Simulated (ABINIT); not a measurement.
# BaTiO3 (P4mm): a self-consistent loop beyond G0W0, cycle by cycle, part 4 of 5

How far does self-consistency move the gap of BaTiO3 (P4mm)?

ABINIT 10.8.3; PBE and many-body steps on it, plane waves. Known limits of the many-body steps: not at the basis limit; no spin-orbit coupling; coarse k mesh.

So far. Step 20 (QSGW, cycle 6): Against the cycle before, the gap moves by +0.086 eV.

## 21. Screening, 4×4×4 mesh, 56 bands, screening to 87.1 eV

This step: RPA screening on PBE, plane waves, norm-conserving pseudopotentials.

run.abi reads:

```
acell 3*1.0 Angstrom
rprim 
  3.990480000000 0.000000000000 0.000000000000
  0.000000000000 3.990480000000 0.000000000000
  0.000000000000 0.000000000000 4.023030000000
ntypat 3
znucl 56 22 8
natom 5
typat 1 2 3 3 3
xred 
  0.000000000000 0.000000000000 0.000000000000
  0.500000000000 0.500000000000 0.522000000000
  0.500000000000 0.500000000000 0.979000000000
  0.500000000000 0.000000000000 0.488000000000
  0.000000000000 0.500000000000 0.488000000000
pp_dirpath "pseudos"
pseudos "Ba.upf, Ti.upf, O.upf"
ecut 38
ngkpt 4 4 4
nshiftk 1
shiftk 0 0 0
kptopt 1
chksymbreak 0
istwfk *1
occopt 1
irdwfk 1
optdriver 3
nband 56
ecuteps 3.2
inclvkb 2
awtr 1
symchi 1
gwcalctyp 28
mbpt_sciss 1.961 eV
nqptdm 1
qptdm 
  0 0 0
indata_prefix "in"
outdata_prefix "out"
tmpdata_prefix "tmp"
```

Run with:

```
$ OMP_NUM_THREADS=1 mpirun -n 4 abinit run.abi > log
```

The program printed:

```text
.Version 10.8.3 of ABINIT. v10.8.2 released Aug 2026.

 Symmetries : space group P4 m m (# 99); Bravais tP (primitive tetrag.)
[... echo of the input left out ...]
== DATASET  1 ==================================================================
-   mpi_nproc: 4, omp_nthreads: 1 (-1 if OMP is not activated)

--- !DatasetInfo
iteration_state: {dtset: 1, }
dimensions: {natom: 5, nkpt: 18, mband: 56, nsppol: 1, nspinor: 1, nspden: 1, mpw: 4868, }
cutoff_energies: {ecut:  38.0, pawecutdg:  -1.0, }
[...]
[... chi0 elements left out ...]
 For q-point:  0.000010 0.000020 0.000030
  dielectric constant =   4.7353
  dielectric constant without local fields =   5.0948

  Average fulfillment of the sum rule on Im[epsilon] for q-point    1 :     41.55  [%]
[... wings left out ...]
== END DATASET(S) ==============================================================
================================================================================

 -outvars: echo values of variables after computation  --------
           etotal      0.0000000000E+00
            nband          56
             nkpt          18
          spgroup          99
 [... the other variables as echoed above ...]

 Calculation completed.
```

It took 15 s on 4 MPI ranks of Arm Neoverse V1, shared host; peak memory 1.1 GiB.

This step gave:

```yaml
eps_infinity_with_local_fields_on_this_mesh_along_the_program_s_q_direction: 4.735
the_same_without_local_fields: 5.095
plasma_frequency: 29.34 eV
plane_waves_in_the_screening_matrix: 123
```

This screening uses the functional's bands under a rigid shift, the mean opening of the cycle before.

## 22. Screening, 4×4×4 mesh, 56 bands, screening to 87.1 eV

This step: RPA screening on PBE from quasiparticle energies and orbitals, plane waves, norm-conserving pseudopotentials.

run.abi, as its differences from that of step 21:

```diff
@@ -32,7 +32,23 @@
 symchi 1
+irdqps 1
 gwcalctyp 28
-mbpt_sciss 1.961 eV
-nqptdm 1
+nqptdm 17
 qptdm 
-  0 0 0
+  0.2500000000 0.0000000000 0.0000000000
+  0.5000000000 0.0000000000 0.0000000000
+  0.2500000000 0.2500000000 0.0000000000
+  0.5000000000 0.2500000000 0.0000000000
+  0.5000000000 0.5000000000 0.0000000000
+  0.0000000000 0.0000000000 0.2500000000
+  0.2500000000 0.0000000000 0.2500000000
+  0.5000000000 0.0000000000 0.2500000000
+  0.2500000000 0.2500000000 0.2500000000
+  0.5000000000 0.2500000000 0.2500000000
+  0.5000000000 0.5000000000 0.2500000000
+  0.0000000000 0.0000000000 0.5000000000
+  0.2500000000 0.0000000000 0.5000000000
+  0.5000000000 0.0000000000 0.5000000000
+  0.2500000000 0.2500000000 0.5000000000
+  0.5000000000 0.2500000000 0.5000000000
+  0.5000000000 0.5000000000 0.5000000000
 indata_prefix "in"
```

mrgscr.stdin reads:

```
2
merged
q0_SCR
out_SCR
1
```

Run with:

```
$ OMP_NUM_THREADS=1 mpirun -n 4 abinit run.abi > log; mrgscr < mrgscr.stdin
```

The program printed:

```text
.Version 10.8.3 of ABINIT. v10.8.2 released Aug 2026.

 Symmetries : space group P4 m m (# 99); Bravais tP (primitive tetrag.)
[... echo of the input left out ...]
== DATASET  1 ==================================================================
-   mpi_nproc: 4, omp_nthreads: 1 (-1 if OMP is not activated)

--- !DatasetInfo
iteration_state: {dtset: 1, }
dimensions: {natom: 5, nkpt: 18, mband: 56, nsppol: 1, nspinor: 1, nspden: 1, mpw: 4868, }
cutoff_energies: {ecut:  38.0, pawecutdg:  -1.0, }
[...]
q-point number  1        q = ( 0.250000, 0.000000, 0.000000) [r.l.u.]
--------------------------------------------------------------------------------
[... chi0 elements left out ...]
  Average fulfillment of the sum rule on Im[epsilon] for q-point    2 :     61.69  [%]

--------------------------------------------------------------------------------
  q-point number  2        q = ( 0.500000, 0.000000, 0.000000) [r.l.u.]
--------------------------------------------------------------------------------
[... chi0 elements left out ...]
  Average fulfillment of the sum rule on Im[epsilon] for q-point    3 :     52.69  [%]

 [... 15 further q-points ...]
```

The job ended after 41 s (4 MPI ranks; peak memory 1 GiB).

This step gave:

* plasma frequency: 29.34 eV
* plane waves in the screening matrix: 123

This screening reads the quasiparticle levels of the cycle before.

## 23. QSGW, cycle 7

This step: QSGW on PBE, plane waves, norm-conserving pseudopotentials.

run.abi, as its differences from that of step 22:

```diff
@@ -26,12 +26,10 @@
 irdwfk 1
-optdriver 3
+optdriver 4
 nband 56
-ecuteps 3.2
-inclvkb 2
-awtr 1
-symchi 1
-irdqps 1
 gwcalctyp 28
-nqptdm 17
-qptdm 
+ecutsigx 38
+symsigma 0
+nkptgw 18
+kptgw 
+  0.0000000000 0.0000000000 0.0000000000
   0.2500000000 0.0000000000 0.0000000000
@@ -53,2 +51,26 @@
   0.5000000000 0.5000000000 0.5000000000
+bdgw 
+  12 26
+  12 26
+  12 26
+  12 26
+  12 26
+  12 26
+  12 26
+  12 26
+  12 26
+  12 26
+  12 26
+  12 26
+  12 26
+  12 26
+  12 26
+  12 26
+  12 26
+  12 26
+ecuteps 3.2
+irdscr 1
+ppmodel 1
+irdqps 1
+rhoqpmix 0.3
 indata_prefix "in"
```

Run with:

```
$ OMP_NUM_THREADS=1 mpirun -n 4 abinit run.abi > log
```

The program printed:

```text
.Version 10.8.3 of ABINIT. v10.8.2 released Aug 2026.

 Symmetries : space group P4 m m (# 99); Bravais tP (primitive tetrag.)
[... echo of the input left out ...]
== DATASET  1 ==================================================================
-   mpi_nproc: 4, omp_nthreads: 1 (-1 if OMP is not activated)

--- !DatasetInfo
iteration_state: {dtset: 1, }
dimensions: {natom: 5, nkpt: 18, mband: 56, nsppol: 1, nspinor: 1, nspden: 1, mpw: 4868, }
cutoff_energies: {ecut:  38.0, pawecutdg:  -1.0, }
[...]
.  kptgw no:  3; Maximum DeltaE = (  -0.050  -0.002) for band index: 13
[...]
.  kptgw no: 17; Maximum DeltaE = (   0.031  -0.003) for band index: 11
.  kptgw no: 18; Maximum DeltaE = (   0.034  -0.002) for band index: 10

== END DATASET(S) ==============================================================
================================================================================

 -outvars: echo values of variables after computation  --------
           etotal      0.0000000000E+00
            nband          56
             nkpt          18
          spgroup          99
 [... the other variables as echoed above ...]

 Calculation completed.
```

Run time: 4 min. Hardware: 4 MPI ranks; peak memory 2.4 GiB.

Numbers from this step:

- quasiparticle gap on the mesh: 3.543 eV
- gap of the density functional on the mesh: 1.851 eV
- k of the valence top: 0.5, 0.5, 0.5
- k of the conduction bottom: 0, 0, 0
- least direct quasiparticle gap on the computed points: 3.955 eV

Against the cycle before, the gap moves by +0.109 eV.

## 24. Screening, 4×4×4 mesh, 56 bands, screening to 87.1 eV

This step: RPA screening on PBE, plane waves, norm-conserving pseudopotentials.

run.abi reads:

```
acell 3*1.0 Angstrom
rprim 
  3.990480000000 0.000000000000 0.000000000000
  0.000000000000 3.990480000000 0.000000000000
  0.000000000000 0.000000000000 4.023030000000
ntypat 3
znucl 56 22 8
natom 5
typat 1 2 3 3 3
xred 
  0.000000000000 0.000000000000 0.000000000000
  0.500000000000 0.500000000000 0.522000000000
  0.500000000000 0.500000000000 0.979000000000
  0.500000000000 0.000000000000 0.488000000000
  0.000000000000 0.500000000000 0.488000000000
pp_dirpath "pseudos"
pseudos "Ba.upf, Ti.upf, O.upf"
ecut 38
ngkpt 4 4 4
nshiftk 1
shiftk 0 0 0
kptopt 1
chksymbreak 0
istwfk *1
occopt 1
irdwfk 1
optdriver 3
nband 56
ecuteps 3.2
inclvkb 2
awtr 1
symchi 1
gwcalctyp 28
mbpt_sciss 2.064 eV
nqptdm 1
qptdm 
  0 0 0
indata_prefix "in"
outdata_prefix "out"
tmpdata_prefix "tmp"
```

The program printed:

```text
.Version 10.8.3 of ABINIT. v10.8.2 released Aug 2026.

 Symmetries : space group P4 m m (# 99); Bravais tP (primitive tetrag.)
[... echo of the input left out ...]
== DATASET  1 ==================================================================
-   mpi_nproc: 4, omp_nthreads: 1 (-1 if OMP is not activated)

--- !DatasetInfo
iteration_state: {dtset: 1, }
dimensions: {natom: 5, nkpt: 18, mband: 56, nsppol: 1, nspinor: 1, nspden: 1, mpw: 4868, }
cutoff_energies: {ecut:  38.0, pawecutdg:  -1.0, }
[...]
[... chi0 elements left out ...]
 For q-point:  0.000010 0.000020 0.000030
  dielectric constant =   4.6931
  dielectric constant without local fields =   5.0468

  Average fulfillment of the sum rule on Im[epsilon] for q-point    1 :     41.72  [%]
[... wings left out ...]
== END DATASET(S) ==============================================================
================================================================================

 -outvars: echo values of variables after computation  --------
           etotal      0.0000000000E+00
            nband          56
             nkpt          18
          spgroup          99
 [... the other variables as echoed above ...]

 Calculation completed.
```

The job ended after 15 s (4 MPI ranks; peak memory 1.1 GiB; 61 s of CPU time).

Numbers from this step:

- ε∞ with local fields, on this mesh, along the program's q direction: 4.693
- the same without local fields: 5.047
- plasma frequency: 29.34 eV
- plane waves in the screening matrix: 123

This screening uses the functional's bands under a rigid shift, the mean opening of the cycle before.

## 25. Screening, 4×4×4 mesh, 56 bands, screening to 87.1 eV

This step: RPA screening on PBE from quasiparticle energies and orbitals, plane waves, norm-conserving pseudopotentials.

run.abi, as its differences from that of step 24:

```diff
@@ -32,7 +32,23 @@
 symchi 1
+irdqps 1
 gwcalctyp 28
-mbpt_sciss 2.064 eV
-nqptdm 1
+nqptdm 17
 qptdm 
-  0 0 0
+  0.2500000000 0.0000000000 0.0000000000
+  0.5000000000 0.0000000000 0.0000000000
+  0.2500000000 0.2500000000 0.0000000000
+  0.5000000000 0.2500000000 0.0000000000
+  0.5000000000 0.5000000000 0.0000000000
+  0.0000000000 0.0000000000 0.2500000000
+  0.2500000000 0.0000000000 0.2500000000
+  0.5000000000 0.0000000000 0.2500000000
+  0.2500000000 0.2500000000 0.2500000000
+  0.5000000000 0.2500000000 0.2500000000
+  0.5000000000 0.5000000000 0.2500000000
+  0.0000000000 0.0000000000 0.5000000000
+  0.2500000000 0.0000000000 0.5000000000
+  0.5000000000 0.0000000000 0.5000000000
+  0.2500000000 0.2500000000 0.5000000000
+  0.5000000000 0.2500000000 0.5000000000
+  0.5000000000 0.5000000000 0.5000000000
 indata_prefix "in"
```

mrgscr.stdin is that of step 22.

Run with:

```
$ OMP_NUM_THREADS=1 mpirun -n 4 abinit run.abi > log; mrgscr < mrgscr.stdin
```

The program printed:

```text
.Version 10.8.3 of ABINIT. v10.8.2 released Aug 2026.

 Symmetries : space group P4 m m (# 99); Bravais tP (primitive tetrag.)
[... echo of the input left out ...]
== DATASET  1 ==================================================================
-   mpi_nproc: 4, omp_nthreads: 1 (-1 if OMP is not activated)

--- !DatasetInfo
iteration_state: {dtset: 1, }
dimensions: {natom: 5, nkpt: 18, mband: 56, nsppol: 1, nspinor: 1, nspden: 1, mpw: 4868, }
cutoff_energies: {ecut:  38.0, pawecutdg:  -1.0, }
[...]
q-point number  1        q = ( 0.250000, 0.000000, 0.000000) [r.l.u.]
--------------------------------------------------------------------------------
[... chi0 elements left out ...]
  Average fulfillment of the sum rule on Im[epsilon] for q-point    2 :     61.76  [%]

--------------------------------------------------------------------------------
  q-point number  2        q = ( 0.500000, 0.000000, 0.000000) [r.l.u.]
--------------------------------------------------------------------------------
[... chi0 elements left out ...]
  Average fulfillment of the sum rule on Im[epsilon] for q-point    3 :     52.74  [%]

 [... 15 further q-points ...]
```

Elapsed: 41 s, on 4 MPI ranks; peak memory 1 GiB; 2.7 min of CPU time.

Numbers from this step:

* plasma frequency: 29.34 eV
* plane waves in the screening matrix: 123

This screening reads the quasiparticle levels of the cycle before.

## 26. QSGW, cycle 8

This step: QSGW on PBE, plane waves, norm-conserving pseudopotentials.

run.abi, as its differences from that of step 25:

```diff
@@ -26,12 +26,10 @@
 irdwfk 1
-optdriver 3
+optdriver 4
 nband 56
-ecuteps 3.2
-inclvkb 2
-awtr 1
-symchi 1
-irdqps 1
 gwcalctyp 28
-nqptdm 17
-qptdm 
+ecutsigx 38
+symsigma 0
+nkptgw 18
+kptgw 
+  0.0000000000 0.0000000000 0.0000000000
   0.2500000000 0.0000000000 0.0000000000
@@ -53,2 +51,26 @@
   0.5000000000 0.5000000000 0.5000000000
+bdgw 
+  12 26
+  12 26
+  12 26
+  12 26
+  12 26
+  12 26
+  12 26
+  12 26
+  12 26
+  12 26
+  12 26
+  12 26
+  12 26
+  12 26
+  12 26
+  12 26
+  12 26
+  12 26
+ecuteps 3.2
+irdscr 1
+ppmodel 1
+irdqps 1
+rhoqpmix 0.3
 indata_prefix "in"
```

Run with:

```
$ OMP_NUM_THREADS=1 mpirun -n 4 abinit run.abi > log
```

The program printed:

```text
.Version 10.8.3 of ABINIT. v10.8.2 released Aug 2026.

 Symmetries : space group P4 m m (# 99); Bravais tP (primitive tetrag.)
[... echo of the input left out ...]
== DATASET  1 ==================================================================
-   mpi_nproc: 4, omp_nthreads: 1 (-1 if OMP is not activated)

--- !DatasetInfo
iteration_state: {dtset: 1, }
dimensions: {natom: 5, nkpt: 18, mband: 56, nsppol: 1, nspinor: 1, nspden: 1, mpw: 4868, }
cutoff_energies: {ecut:  38.0, pawecutdg:  -1.0, }
[...]
.  kptgw no:  3; Maximum DeltaE = (  -0.023   0.000) for band index:  3
[...]
.  kptgw no: 17; Maximum DeltaE = (  -0.020  -0.000) for band index:  4
.  kptgw no: 18; Maximum DeltaE = (  -0.023  -0.003) for band index:  1

== END DATASET(S) ==============================================================
================================================================================

 -outvars: echo values of variables after computation  --------
           etotal      0.0000000000E+00
            nband          56
             nkpt          18
          spgroup          99
 [... the other variables as echoed above ...]

 Calculation completed.
```

Elapsed: 4 min, on 4 MPI ranks; peak memory 2.4 GiB.

This step gave:

* quasiparticle gap on the mesh: 3.577 eV
* gap of the density functional on the mesh: 1.851 eV
* k of the valence top: 0.5, 0.5, 0.5
* k of the conduction bottom: 0, 0, 0
* least direct quasiparticle gap on the computed points: 3.989 eV

Against the cycle before, the gap moves by +0.034 eV.

## 27. Screening, 4×4×4 mesh, 56 bands, screening to 87.1 eV

This step: RPA screening on PBE, plane waves, norm-conserving pseudopotentials.

run.abi reads:

```
acell 3*1.0 Angstrom
rprim 
  3.990480000000 0.000000000000 0.000000000000
  0.000000000000 3.990480000000 0.000000000000
  0.000000000000 0.000000000000 4.023030000000
ntypat 3
znucl 56 22 8
natom 5
typat 1 2 3 3 3
xred 
  0.000000000000 0.000000000000 0.000000000000
  0.500000000000 0.500000000000 0.522000000000
  0.500000000000 0.500000000000 0.979000000000
  0.500000000000 0.000000000000 0.488000000000
  0.000000000000 0.500000000000 0.488000000000
pp_dirpath "pseudos"
pseudos "Ba.upf, Ti.upf, O.upf"
ecut 38
ngkpt 4 4 4
nshiftk 1
shiftk 0 0 0
kptopt 1
chksymbreak 0
istwfk *1
occopt 1
irdwfk 1
optdriver 3
nband 56
ecuteps 3.2
inclvkb 2
awtr 1
symchi 1
gwcalctyp 28
mbpt_sciss 2.095 eV
nqptdm 1
qptdm 
  0 0 0
indata_prefix "in"
outdata_prefix "out"
tmpdata_prefix "tmp"
```

The program printed:

```text
.Version 10.8.3 of ABINIT. v10.8.2 released Aug 2026.

 Symmetries : space group P4 m m (# 99); Bravais tP (primitive tetrag.)
[... echo of the input left out ...]
== DATASET  1 ==================================================================
-   mpi_nproc: 4, omp_nthreads: 1 (-1 if OMP is not activated)

--- !DatasetInfo
iteration_state: {dtset: 1, }
dimensions: {natom: 5, nkpt: 18, mband: 56, nsppol: 1, nspinor: 1, nspden: 1, mpw: 4868, }
cutoff_energies: {ecut:  38.0, pawecutdg:  -1.0, }
[...]
[... chi0 elements left out ...]
 For q-point:  0.000010 0.000020 0.000030
  dielectric constant =   4.6807
  dielectric constant without local fields =   5.0327

  Average fulfillment of the sum rule on Im[epsilon] for q-point    1 :     41.77  [%]
[... wings left out ...]
== END DATASET(S) ==============================================================
================================================================================

 -outvars: echo values of variables after computation  --------
           etotal      0.0000000000E+00
            nband          56
             nkpt          18
          spgroup          99
 [... the other variables as echoed above ...]

 Calculation completed.
```

Run time: 15 s. Hardware: 4 MPI ranks; peak memory 1.1 GiB.

This step gave:

* ε∞ with local fields, on this mesh, along the program's q direction: 4.681
* the same without local fields: 5.033
* plasma frequency: 29.34 eV
* plane waves in the screening matrix: 123

This screening uses the functional's bands under a rigid shift, the mean opening of the cycle before.

## 28. Screening, 4×4×4 mesh, 56 bands, screening to 87.1 eV

This step: RPA screening on PBE from quasiparticle energies and orbitals, plane waves, norm-conserving pseudopotentials.

run.abi, as its differences from that of step 27:

```diff
@@ -32,7 +32,23 @@
 symchi 1
+irdqps 1
 gwcalctyp 28
-mbpt_sciss 2.095 eV
-nqptdm 1
+nqptdm 17
 qptdm 
-  0 0 0
+  0.2500000000 0.0000000000 0.0000000000
+  0.5000000000 0.0000000000 0.0000000000
+  0.2500000000 0.2500000000 0.0000000000
+  0.5000000000 0.2500000000 0.0000000000
+  0.5000000000 0.5000000000 0.0000000000
+  0.0000000000 0.0000000000 0.2500000000
+  0.2500000000 0.0000000000 0.2500000000
+  0.5000000000 0.0000000000 0.2500000000
+  0.2500000000 0.2500000000 0.2500000000
+  0.5000000000 0.2500000000 0.2500000000
+  0.5000000000 0.5000000000 0.2500000000
+  0.0000000000 0.0000000000 0.5000000000
+  0.2500000000 0.0000000000 0.5000000000
+  0.5000000000 0.0000000000 0.5000000000
+  0.2500000000 0.2500000000 0.5000000000
+  0.5000000000 0.2500000000 0.5000000000
+  0.5000000000 0.5000000000 0.5000000000
 indata_prefix "in"
```

mrgscr.stdin is that of step 25.

Run with:

```
$ OMP_NUM_THREADS=1 mpirun -n 4 abinit run.abi > log; mrgscr < mrgscr.stdin
```

The program printed:

```text
.Version 10.8.3 of ABINIT. v10.8.2 released Aug 2026.

 Symmetries : space group P4 m m (# 99); Bravais tP (primitive tetrag.)
[... echo of the input left out ...]
== DATASET  1 ==================================================================
-   mpi_nproc: 4, omp_nthreads: 1 (-1 if OMP is not activated)

--- !DatasetInfo
iteration_state: {dtset: 1, }
dimensions: {natom: 5, nkpt: 18, mband: 56, nsppol: 1, nspinor: 1, nspden: 1, mpw: 4868, }
cutoff_energies: {ecut:  38.0, pawecutdg:  -1.0, }
[...]
q-point number  1        q = ( 0.250000, 0.000000, 0.000000) [r.l.u.]
--------------------------------------------------------------------------------
[... chi0 elements left out ...]
  Average fulfillment of the sum rule on Im[epsilon] for q-point    2 :     61.80  [%]

--------------------------------------------------------------------------------
  q-point number  2        q = ( 0.500000, 0.000000, 0.000000) [r.l.u.]
--------------------------------------------------------------------------------
[... chi0 elements left out ...]
  Average fulfillment of the sum rule on Im[epsilon] for q-point    3 :     52.78  [%]

 [... 15 further q-points ...]
```

Elapsed: 41 s, on 4 MPI ranks; peak memory 1 GiB; 2.7 min of CPU time.

Numbers from this step:

```yaml
plasma_frequency: 29.34 eV
plane_waves_in_the_screening_matrix: 123
```

This screening reads the quasiparticle levels of the cycle before.

[end of part 4 of 5]

[Paths, hosts, dates, memory and timing lines, banners, echoed tables and standing remarks are left out of the program output.]

[Logs are printed without paths, hosts, clocks, repeated set-up lines and the standing remarks that a program may print on its own settings, such as how far it seeks lower states.]

[Runs of the session that timed out or met a known fault of the program may be left out.]

[Hosts, paths, dates, database ids (printed as entryN), source tags and the programs' standing remarks are cut or masked in the printed files.]

[G0W0 gaps are taken among the corrected bands and points alone; a level outside them can change the order at an edge.]

[Where the unnamed code stands beside ABINIT at settings called matched, ABINIT's density can come from a denser mesh and the files from another edition; pairs whose starting gaps differed by over 0.03 eV were left out, so agreement reads better than it is.]
